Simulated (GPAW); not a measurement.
# AlP (F-43m): G0W0 with GPAW, start to end

Wanted: ground state, empty states, screening and self-energy for AlP (F-43m).

Method: PBE and many-body steps on it, plane waves, in GPAW 26.7.0.

## (1) The structure

The structure is cubic, space group F-43m (No. 216). Conventional cell: a = 5.473 Å, b = 5.473 Å, c = 5.473 Å, α = 90.00°, β = 90.00°, γ = 90.00°. Nearest to Al lie 4 P at 2.37 Å. Nearest to P lie 4 Al at 2.37 Å. Farther neighbours are not listed.

The cell and positions are those that the Materials Project relaxed with its own functionals (PBE, PBE+U or r2SCAN), kept fixed.

## (2) Ground state

This step: GPAW 26.7.0; DFT, PBE, plane waves, PAW.

The ground-state density comes first.

File run.py:

```python
import json
import numpy as np
from gpaw.mpi import world
from ase import Atoms
from gpaw import GPAW, PW, FermiDirac

atoms = Atoms(['Al', 'P'],
    cell=[[0.0000000000, 2.7364837130, 2.7364837130],
      [2.7364837130, 0.0000000000, 2.7364837130],
      [2.7364837130, 2.7364837130, 0.0000000000]],
    scaled_positions=[[0.0000000000, 0.0000000000, 0.0000000000],
      [0.7500000000, 0.7500000000, 0.7500000000]],
    pbc=(True, True, True))
calc = GPAW(mode=PW(450),
    xc='PBE',
    kpts={'size': (8, 8, 8), 'gamma': True},
    occupations=FermiDirac(0.001),
    nbands=-7,
    convergence={'density': 1e-6, 'bands': -3},
    maxiter=100,
    txt='gs.txt')
atoms.calc = calc
res = {'energy': atoms.get_potential_energy()}
kpts = calc.get_ibz_k_points()
res['kpts'] = kpts
res['eigenvalues'] = [calc.get_eigenvalues(kpt=k) for k in range(len(kpts))]
res['n_electrons'] = calc.get_number_of_electrons()
calc.write('gs.gpw')

if world.rank == 0:
    with open('result.json', 'w') as f:
        json.dump(res, f, default=lambda x: x.tolist())
```

Launch:

```sh
$ mpirun -n 8 gpaw python run.py
```

Numbers of over 12 decimals in the logs are rounded to 6 here.

What it wrote:

```text
__  _  _
 | _ |_)|_||  |
 |__||  | ||/\| - 26.7.0

Input parameters:
  mode=PW(ecut=450.000000),
  convergence={'density': 1e-06, 'bands': -3},
  kpts=MonkhorstPack(size=(8, 8, 8), gamma=True),
  maxiter=100,
  nbands=-7,
  occupations=Occupations(name='fermi-dirac', width=0.001, fixmagmom=False),
  xc=XC(name='PBE')
  [... matrices ...]
Diagonalizing LCAO Hamiltonian
Converting LCAO to pw mode

                    P

       Al

Atoms  # Å, Bohr magnetons
|   | symbol |        x |        y |        z |    initial magnetic moments |
| 0 |     Al | 0.000000 | 0.000000 | 0.000000 | ( 0.0000,  0.0000,  0.0000) |
| 1 |      P | 4.104726 | 4.104726 | 4.104726 | ( 0.0000,  0.0000,  0.0000) |

Unit cell  # Å
| periodic |        x |        y |        z |  lengths |    angles |
|      yes | 0.000000 | 2.736484 | 2.736484 | 3.869972 | 60.000000 |
|      yes | 2.736484 | 0.000000 | 2.736484 | 3.869972 | 60.000000 |
|      yes | 2.736484 | 2.736484 | 0.000000 | 3.869972 | 60.000000 |

Number of symmetries: 24
Symmetry operations  # r_c * U_cc + t_c -> r_c
|    | kind |            matrix            |
|  0 |  E   |  1, 0, 0,  0, 1, 0,  0, 0, 1 |
|  1 |  σ   |  1, 0, 0,  0, 0, 1,  0, 1, 0 |
|  2 |  σ   |  1, 0,-1,  0, 1,-1,  0, 0,-1 |
|  3 |  C3  |  1, 0,-1,  0, 0,-1,  0, 1,-1 |
|  4 |  C3  |  1,-1, 0,  0,-1, 1,  0,-1, 0 |
|  5 |  σ   |  1,-1, 0,  0,-1, 0,  0,-1, 1 |
|  6 |  σ   |  0, 1, 0,  1, 0, 0,  0, 0, 1 |
|  7 |  C3  |  0, 1, 0,  0, 0, 1,  1, 0, 0 |
|  8 |  C2  |  0, 1,-1,  1, 0,-1,  0, 0,-1 |
|  9 |  S4  |  0, 1,-1,  0, 0,-1,  1, 0,-1 |
| 10 |  C3  |  0, 0, 1,  1, 0, 0,  0, 1, 0 |
| 11 |  σ   |  0, 0, 1,  0, 1, 0,  1, 0, 0 |
| 12 |  S4  |  0, 0,-1,  1, 0,-1,  0, 1,-1 |
| 13 |  C3  |  0, 0,-1,  0, 1,-1,  1, 0,-1 |
| 14 |  S4  |  0,-1, 1,  1,-1, 0,  0,-1, 0 |
| 15 |  C2  |  0,-1, 1,  0,-1, 0,  1,-1, 0 |
| 16 |  C3  |  0,-1, 0,  1,-1, 0,  0,-1, 1 |
| 17 |  S4  |  0,-1, 0,  0,-1, 1,  1,-1, 0 |
| 18 |  S4  | -1, 1, 0, -1, 0, 1, -1, 0, 0 |
| 19 |  C3  | -1, 1, 0, -1, 0, 0, -1, 0, 1 |
| 20 |  C3  | -1, 0, 1, -1, 1, 0, -1, 0, 0 |
| 21 |  S4  | -1, 0, 1, -1, 0, 0, -1, 1, 0 |
| 22 |  σ   | -1, 0, 0, -1, 1, 0, -1, 0, 1 |
| 23 |  C2  | -1, 0, 0, -1, 0, 1, -1, 1, 0 |

BZ-sampling:
  Number of BZ points: 512
  Number of IBZ points: 29

  Monkhorst-Pack size: [8, 8, 8]
  Monkhorst-Pack shift: [0.0625, 0.0625, 0.0625]

K-points  # in reciprocal-cell coordinates
|     |                                coordinates |     weight |
|   0 | (  0.00000000,   0.00000000,   0.00000000) | 0.00195312 |
|   1 | (  0.12500000,   0.12500000,   0.00000000) | 0.01171875 |
|   2 | (  0.12500000,   0.12500000,   0.12500000) | 0.01562500 |
|   3 | (  0.25000000,   0.12500000,   0.12500000) | 0.02343750 |
|   4 | (  0.25000000,   0.25000000,   0.00000000) | 0.01171875 |
|   5 | (  0.25000000,   0.25000000,   0.12500000) | 0.04687500 |
|   6 | (  0.25000000,   0.25000000,   0.25000000) | 0.01562500 |
|   7 | (  0.37500000,   0.25000000,  -0.37500000) | 0.04687500 |
|   8 | (  0.37500000,   0.25000000,   0.12500000) | 0.04687500 |
|   9 | (  0.37500000,   0.25000000,   0.25000000) | 0.04687500 |
| ... |                                            |            |
|  28 | (  0.50000000,   0.50000000,   0.50000000) | 0.00781250 |

Plane wave coefficients: 905
Cutoff: 450.000000 eV

Spin-components: 1 (collinear spins)
Bands:           11
Projectors:      10
Spin-degeneracy: 2
Datatype:        complex128

  Storage: CPU
  Wave functions: 4_557_872 bytes (569_734 per core)
  Projectors: 8_701_392 bytes (1_087_674 per core)
  [... matrices ...]
Parallelization:
  kpt:    8
  domain: 1
  band:   1

Density:
  Valence electrons: 8.0
  Components: 1
  Grid points: [20 20 20]
  Charge: 0.0  # |e|

Potential:
  Grid points: [20 20 20]

species:
  Al:
    name:    Aluminium
    Z:       13.0
    valence: 3
    core:    10
    charge:  0.0  # [|e|]
    compensation charges:
      type: gauss
      rc: 0.34  # [Å]
      lmax: 2
    cutoffs:
      filter: 1.91  # [Å]
      core: 2.36  # [Å]
    projectors
    | kind |    occ | energy [eV] | rcut [Å] |
    |   3s |  2.000 |      -7.753 |    1.085 |
    |   3p |  1.000 |      -2.712 |    1.085 |
    |    s |        |      19.459 |    1.085 |
    |    p |        |      24.499 |    1.085 |
    |    d |        |       0.000 |    1.085 |

    Using partial waves for Al as LCAO basis

  P:
    name:    Phosphorus
    Z:       15.0
    valence: 5
    core:    10
    charge:  0.0  # [|e|]
    compensation charges:
      type: gauss
      rc: 0.30  # [Å]
      lmax: 2
    cutoffs:
      filter: 1.69  # [Å]
      core: 1.81  # [Å]
    projectors
    | kind |    occ | energy [eV] | rcut [Å] |
    |   3s |  2.000 |     -13.968 |    0.953 |
    |   3p |  3.000 |      -5.506 |    0.953 |
    |    s |        |      13.244 |    0.953 |
    |    p |        |      21.705 |    0.953 |
    |    d |        |       0.000 |    0.953 |

    Using partial waves for P as LCAO basis

Reference energy: -15906.336924  # eV

eigensolver:
  PPCG
  Converge bands: -3
  niter=2

density mixing:
  MSR1-Mixer
  Pratt-step length: 0.05
  Maximum mixing coefficient: 0.75
  Old densities: 10
  SVD Regularization: 0.005
  Good broyden scale: 1.0
  Trust region scale: 1.0
  Backstep threshold: 4.0
  History deletion threshold: 6.0
  Fourier metric: weight=20.0, sigma=0.015

occupation numbers:
  Fermi-Dirac:
    width: 0.0010  # eV

poisson solver:
  ecut: 3600.000000  # eV

xc functional:
  name: PBE with 2 nearest neighbor stencil

Initialization done in: 0.881 s

convergence criteria:
- Maximum integral of absolute [dens]ity change: 1e-06 electrons / valence electron
- Maximum [total energy] change in last 3 cyles: 0.0005 eV / valence electron
- Maximum integral of absolute [eigenst]ate change: 4e-08 eV^2 / valence electron
maximum number of iterations: 100

SCF iterations
|iter     |     time |      energy | eigst |  dens |
|iter:   1|  |  -10.571333 | +1.09 |       |
|iter:   2|  |  -10.525305 | -0.07 | -0.78 |
|iter:   3|  |  -10.330081 | -1.21 | -0.81 |
|iter:   4|  |  -10.331835 | -2.97 | -1.48 |
|iter:   5|  |  -10.332167c| -4.04 | -2.05 |
|iter:   6|  |  -10.332206c| -5.22 | -2.77 |
|iter:   7|  |  -10.332207c| -6.38 | -3.70 |
|iter:   8|  |  -10.332207c| -7.24 | -4.21 |
|iter:   9|  |  -10.332207c| -8.07c| -5.15 |
|iter:  10|  |  -10.332207c| -8.48c| -5.69 |
|iter:  11|  |  -10.332207c| -8.96c| -6.78c|

Converged in 11 steps
SCF loop duration: 1.074 s (0.098 s/step)
Energy contributions relative to reference atoms: (reference = -15906.336924)
  [... matrices ...]
Energy contributions:
  Kinetic:          14.174678
  Coulomb:         -12.483009
  Zero:             -0.020991
  External:          0.000000
  Xc:              -12.002885
  Entropy:          -0.000000
  Spinorbit:         0.000000
  ----------------------------
  Free energy:     -10.332207
  Extrapolated:    -10.332207

dipole moment: (-6.452598, -6.452598, -6.452598)  # |e|*Ang

Fermi level: 5.434
Eigenvalues  # (at kpt = [0.000, 0.000, 0.000])
| band index |      eig [eV] | occ [0-2] |
|          0 |        -7.276 |     2.000 |
|          1 |         4.190 |     2.000 |
|          2 |         4.190 |     2.000 |
|          3 |         4.190 |     2.000 |
|          4 |         7.431 |     0.000 |
|          5 |         8.739 |     0.000 |
|          6 |         8.739 |     0.000 |
|          7 |         8.739 |     0.000 |
|          8 |        12.989 |     0.000 |
|          9 |        12.989 |     0.000 |
|         10 |        14.458 |     0.000 |

Gap: 1.591 eV
Transition (v -> c):
  (s=0, k=0, n=3, [0.00, 0.00, 0.00]) -> (s=0, k=24, n=4, [0.50, 0.50, 0.00])
Direct/indirect transitions are different
Direct gap: 3.240 eV
Transition at: (s=0, k=0, n=3, [0.00, 0.00, 0.00])
# Writing to gs.gpw (mode='')
  [... matrices ...]
```

The job ended after 4 s (8 MPI ranks of Arm Neoverse V1, shared host; peak memory 1.1 GiB).

This step gave:

```yaml
total_energy: -10.33 eV
gap: 1.591 eV
k_of_the_valence_top: 0, 0, 0
k_of_the_conduction_bottom: 0.5, 0.5, 0
least_direct_gap: 3.240 eV
```

The gap is indirect, with the least direct gap 1.65 eV higher.

## (3) Bands along the symmetry lines

Levels along a band path, at the cheap level, show where the edges lie and whether the meshes to come will hold them.

File run.py:

```python
import json
import numpy as np
from gpaw.mpi import world
from gpaw import GPAW

path = [[0.000000, 0.000000, 0.000000],
    [-0.062500, -0.062500, 0.000000],
    [-0.125000, -0.125000, 0.000000],
    [-0.187500, -0.187500, 0.000000],
    [-0.250000, -0.250000, 0.000000],
    [-0.312500, -0.312500, 0.000000],
    [-0.375000, -0.375000, 0.000000],
    [-0.437500, -0.437500, 0.000000],
    [-0.500000, -0.500000, 0.000000],
    [-0.484375, -0.484375, 0.031250],
    [-0.468750, -0.468750, 0.062500],
    [-0.453125, -0.453125, 0.093750],
    [-0.437500, -0.437500, 0.125000],
    [-0.421875, -0.421875, 0.156250],
    [-0.406250, -0.406250, 0.187500],
    [-0.390625, -0.390625, 0.218750],
    [-0.375000, -0.375000, 0.250000],
    [-0.375000, 0.000000, 0.375000],
    [-0.328125, 0.000000, 0.328125],
    [-0.281250, 0.000000, 0.281250],
    [-0.234375, 0.000000, 0.234375],
    [-0.187500, 0.000000, 0.187500],
    [-0.140625, 0.000000, 0.140625],
    [-0.093750, 0.000000, 0.093750],
    [-0.046875, 0.000000, 0.046875],
    [0.000000, 0.000000, 0.000000],
    [0.000000, 0.000000, 0.062500],
    [0.000000, 0.000000, 0.125000],
    [0.000000, 0.000000, 0.187500],
    [0.000000, 0.000000, 0.250000],
    [0.000000, 0.000000, 0.312500],
    [0.000000, 0.000000, 0.375000],
    [0.000000, 0.000000, 0.437500],
    [0.000000, 0.000000, 0.500000],
    [-0.062500, -0.031250, 0.468750],
    [-0.125000, -0.062500, 0.437500],
    [-0.187500, -0.093750, 0.406250],
    [-0.250000, -0.125000, 0.375000],
    [-0.312500, -0.156250, 0.343750],
    [-0.375000, -0.187500, 0.312500],
    [-0.437500, -0.218750, 0.281250],
    [-0.500000, -0.250000, 0.250000],
    [-0.500000, -0.281250, 0.218750],
    [-0.500000, -0.312500, 0.187500],
    [-0.500000, -0.343750, 0.156250],
    [-0.500000, -0.375000, 0.125000],
    [-0.500000, -0.406250, 0.093750],
    [-0.500000, -0.437500, 0.062500],
    [-0.500000, -0.468750, 0.031250],
    [-0.500000, -0.500000, 0.000000]]
calc = GPAW('gs.gpw').fixed_density(kpts=path,
    symmetry='off',
    nbands=14,
    convergence={'bands': 10},
    txt='bands.txt')
res = {}
kpts = calc.get_ibz_k_points()
res['kpts'] = kpts
res['eigenvalues'] = [calc.get_eigenvalues(kpt=k) for k in range(len(kpts))]
res['n_electrons'] = calc.get_number_of_electrons()

if world.rank == 0:
    with open('result.json', 'w') as f:
        json.dump(res, f, default=lambda x: x.tolist())
```

Launch:

```sh
$ mpirun -n 8 gpaw python run.py
```

What it wrote:

```text
Diagonalizing LCAO Hamiltonian
Converting LCAO to pw mode
convergence criteria:
- Maximum integral of absolute [eigenst]ate change: 4e-08 eV^2 / valence electron
maximum number of iterations: 100

SCF iterations
|iter     |     time |      energy | eigst |  dens |
|iter:   1|  |             | +1.72 |       |
|iter:   2|  |             | +0.80 |       |
|iter:   3|  |             | -0.13 |       |
|iter:   4|  |             | -1.44 |       |
|iter:   5|  |             | -3.01 |       |
|iter:   6|  |             | -4.74 |       |
|iter:   7|  |             | -6.17 |       |
|iter:   8|  |             | -7.54c|       |
SCF steps: 8
  __  _  _
 | _ |_)|_||  |
 |__||  | ||/\| - 26.7.0

Input parameters:
  mode=PW(ecut=450.000000),
  convergence={'bands': 10},
  gpts=array([20, 20, 20]),
  kpts=KPoints(kpts=array([[ 0.      ,  0.      ,  0.      ],
         [-0.0625  , -0.0625  ,  0.      ],
         [-0.125   , -0.125   ,  0.      ],
         [-0.1875  , -0.1875  ,  0.      ],
[...]
[-0.484375, -0.484375,  0.03125 ],
[...]
[-0.453125, -0.453125,  0.09375 ],
[...]
[-0.421875, -0.421875,  0.15625 ],
[...]
[-0.390625, -0.390625,  0.21875 ],
[...]
[-0.328125,  0.      ,  0.328125],
[...]
[-0.234375,  0.      ,  0.234375],
[...]
[-0.140625,  0.      ,  0.140625],
[...]
[-0.046875,  0.      ,  0.046875],
         [ 0.      ,  0.      ,  0.      ],
         [ 0.      ,  0.      ,  0.0625  ],
         [ 0.      ,  0.      ,  0.125   ],
[...]
[ 0.      ,  0.      ,  0.4375  ],
         [ 0.      ,  0.      ,  0.5     ],
[...]
[-0.5     , -0.4375  ,  0.0625  ],
         [-0.5     , -0.46875 ,  0.03125 ],
         [-0.5     , -0.5     ,  0.      ]])),
  maxiter=100,
  nbands=14,
  occupations=Occupations(name='fermi-dirac', width=0.001, fixmagmom=False),
  parallel={},
  symmetry=Symmetry(point_group=False, time_reversal=False),
  xc=XC(name='PBE')
```

Wall time 3.9 s (8 MPI ranks); peak memory 0.84 GiB; 30 s of CPU time.

Numbers from this step:

- gap: 1.591 eV
- k of the valence top: 0, 0, 0
- k of the conduction bottom: -0.5, -0.5, 0
- least direct gap: 3.240 eV

The gap is 1.591 eV, as in the run before at this level.

The electronic bands at the labelled points (eV, zero at the top of the highest filled band; v1 is the highest filled band, c1 the lowest empty one):

| point | v4 | v3 | v2 | v1 | c1 | c2 | c3 | c4 |
| --- | --- | --- | --- | --- | --- | --- | --- | --- |
| Γ | -11.47 | 0.00 | 0.00 | 0.00 | 3.24 | 4.55 | 4.55 | 4.55 |
| halfway | -10.59 | -2.89 | -1.28 | -1.28 | 2.86 | 4.07 | 7.05 | 7.05 |
| X | -9.15 | -5.28 | -2.09 | -2.09 | 1.59 | 2.47 | 11.01 | 11.01 |
| halfway | -9.14 | -5.20 | -2.66 | -2.00 | 1.96 | 3.20 | 9.92 | 10.25 |
| U | -9.18 | -5.00 | -3.39 | -1.72 | 2.44 | 5.10 | 8.43 | 8.70 |
| jump to K | -9.18 | -5.00 | -3.39 | -1.72 | 2.44 | 5.10 | 8.43 | 8.70 |
| halfway | -10.51 | -3.42 | -1.93 | -0.42 | 4.27 | 5.25 | 5.48 | 6.17 |
| Γ | -11.47 | 0.00 | 0.00 | 0.00 | 3.24 | 4.55 | 4.55 | 4.55 |
| halfway | -10.81 | -3.16 | -0.44 | -0.44 | 3.30 | 5.13 | 5.13 | 6.89 |
| L | -9.80 | -5.50 | -0.76 | -0.76 | 2.79 | 4.81 | 4.81 | 8.26 |
| halfway | -9.49 | -5.14 | -2.58 | -1.47 | 3.94 | 4.52 | 6.86 | 7.68 |
| W | -9.10 | -4.90 | -3.15 | -2.79 | 4.32 | 5.90 | 6.14 | 6.36 |
| halfway | -9.13 | -5.12 | -2.63 | -2.48 | 2.66 | 3.58 | 8.62 | 8.98 |
| X | -9.15 | -5.28 | -2.09 | -2.09 | 1.59 | 2.47 | 11.01 | 11.01 |

The electronic bands as a text plot (rows in eV, shown from -8.0 to 7.1 only):

```
    6.8 |    +++            ++              +         ++++ +
    6.2 |    +             +  +++++        +         +   ++
    5.6 |  ++                 +++  ++               +    + +
    4.9 | +  +            +     ++++++  ++++++++++++   ++   +
    4.3 |++++ ++         +      +++++++++           ++++++++
    3.7 | ++++  ++      +   ++++     +  ++++        +++     ++
    3.0 |+    ++  +    +   +          ++    ++++++++          ++
    2.4 |       ++ ++++  ++                                  ++ +
    1.8 |         +++++++                                      ++
    1.1 |
    0.5 |
   -0.1 |**                     ************
   -0.7 |  ***                **   ***      *********
   -1.4 |  ** ****         ***   ****    **         ***
   -2.0 |    *    *********     *          *         * **      **
   -2.6 |     **       **     ** **                   *  ******
   -3.3 |                *****  *           *          ******
   -3.9 |       **            **             **
   -4.5 |         *         **                 *
   -5.2 |          *********                    * ***************
   -5.8 |                                        *
   -6.4 |
   -7.1 |
   -7.7 |
         Γ           X  U|K            Γ         L        W     X
```

## (4) Empty states on the mesh, 6×6×6 mesh, 225 bands

The sums over transitions need many empty states on a uniform mesh; this step solves for them.

File run.py:

```python
import json
import numpy as np
from gpaw.mpi import world
from gpaw import GPAW

calc = GPAW('gs.gpw').fixed_density(kpts={'size': (6, 6, 6), 'gamma': True},
    parallel={'domain': 1, 'band': 1},
    txt='nscf.txt')
calc.diagonalize_full_hamiltonian(nbands=225)
calc.write('full.gpw', mode='all')
res = {}
kpts = calc.get_ibz_k_points()
res['kpts'] = kpts
res['eigenvalues'] = [calc.get_eigenvalues(kpt=k) for k in range(len(kpts))]
res['n_electrons'] = calc.get_number_of_electrons()

if world.rank == 0:
    with open('result.json', 'w') as f:
        json.dump(res, f, default=lambda x: x.tolist())
```

Launch:

```sh
$ mpirun -n 8 gpaw python run.py
```

What it wrote:

```text
Diagonalizing LCAO Hamiltonian
Converting LCAO to pw mode
convergence criteria:
- Maximum integral of absolute [eigenst]ate change: 4e-08 eV^2 / valence electron
maximum number of iterations: 100

SCF iterations
|iter     |     time |      energy | eigst |  dens |
|iter:   1|  |             | +1.10 |       |
|iter:   2|  |             | -0.06 |       |
|iter:   3|  |             | -1.63 |       |
|iter:   4|  |             | -3.10 |       |
|iter:   5|  |             | -4.35 |       |
|iter:   6|  |             | -5.53 |       |
|iter:   7|  |             | -6.69 |       |
|iter:   8|  |             | -7.74c|       |
SCF steps: 8
  __  _  _
 | _ |_)|_||  |
 |__||  | ||/\| - 26.7.0

Input parameters:
  mode=PW(ecut=450.000000),
  convergence={'density': 1e-06, 'bands': -3},
  gpts=array([20, 20, 20]),
  kpts=MonkhorstPack(size=(6, 6, 6), gamma=True),
  maxiter=100,
  nbands=11,
  occupations=Occupations(name='fermi-dirac', width=0.001, fixmagmom=False),
  parallel={'domain': 1, 'band': 1},
  xc=XC(name='PBE')
Matrix size: 897x897
# Writing to full.gpw (mode='all')
  [... matrices ...]

timing:  # [seconds]
  Total: 2.454  # ━━━━━━━━━━━━━━━━━━━━━━━━━━━━━━━━━━━━━━━━━━━━━━━━━━━━━━━━━━━
```

The job ended after 5.7 s (8 MPI ranks; peak memory 1.5 GiB; 44 s of CPU time).

This step gave:

```yaml
gap: 1.591 eV
k_of_the_valence_top: 0, 0, 0
k_of_the_conduction_bottom: 0.5, 0.5, 0
least_direct_gap: 3.240 eV
k_points_computed: 16
lowest_point_of_the_top_converged_band_above_the_valence_top: 164.4780 eV
```

On this mesh the gap is 1.591 eV.

[end of part 1 of 2]

[Paths, hosts, dates, memory and timing lines, banners, echoed tables and standing remarks are left out of the program output.]

[Logs are printed without paths, hosts, clocks, repeated set-up lines and the standing remarks that a program may print on its own settings, such as how far it seeks lower states.]

[Runs of the session that timed out or met a known fault of the program may be left out.]

[Hosts, paths, dates, database ids (printed as entryN), source tags and the programs' standing remarks are cut or masked in the printed files.]
